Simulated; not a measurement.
```
AgCl (Chlorargyrite, Fm-3m): thermal expansion from first principles
1.0
     0.00000    2.67707    2.67707
     2.67707    0.00000    2.67707
     2.67707    2.67707    0.00000
Ag Cl
1 1
Direct
  0.00000 0.00000 0.00000
  0.50000 0.50000 0.50000
# method: DFT LDA, scalar-relativistic, plane waves, PAW
# program: unnamed code
# settings of one run: cutoff 487.2 eV, 12×12×12 k-mesh, fixed occupations, search for lower states off, highest temperature 500 K, menu sort converge, 4×4×4 q-mesh, PAW set soft 2
# cost: 7 runs, 56 min in all on 4 threads of Arm Neoverse V1, shared host (the runs of this entry)
# notes: The database entry behind the starting cell differs from later determinations by our own check (an axis about 1.4 % short against later determinations). The program’s warnings: thermal expansion settings. Between 298.15 and 425 K the bulk modulus falls by 63 % and the Grüneisen parameter grows; in this range the quasi-harmonic approximation, which lacks anharmonicity at fixed volume, tends to overshoot.
# settings of these figures: LDA, 487.2 eV, k 12×12×12, q 4×4×4
# volume expansion coefficient at 298 K: 119.9 1e-6/K
# C_P at 298 K: 26.64 J/mol-atom/K
# entropy at 298 K: 47.46 J/mol-atom/K
# isothermal bulk modulus at 298 K: 45.48 GPa
# Grüneisen parameter at 298 K: 2.659
# volume at 298 K: 19.7 Å³/atom
# principal linear expansion coefficients at 298 K: 39.97, 39.97, 39.97 1e-6/K
```

[Logs are printed without paths, hosts, clocks, repeated set-up lines and the standing remarks that a program may print on its own settings, such as how far it seeks lower states.]

[Hosts, paths, dates, database ids (printed as entryN), source tags and the programs' standing remarks are cut or masked in the printed files.]

[A step with changed settings may run another functional than the one named; its input shows which.]
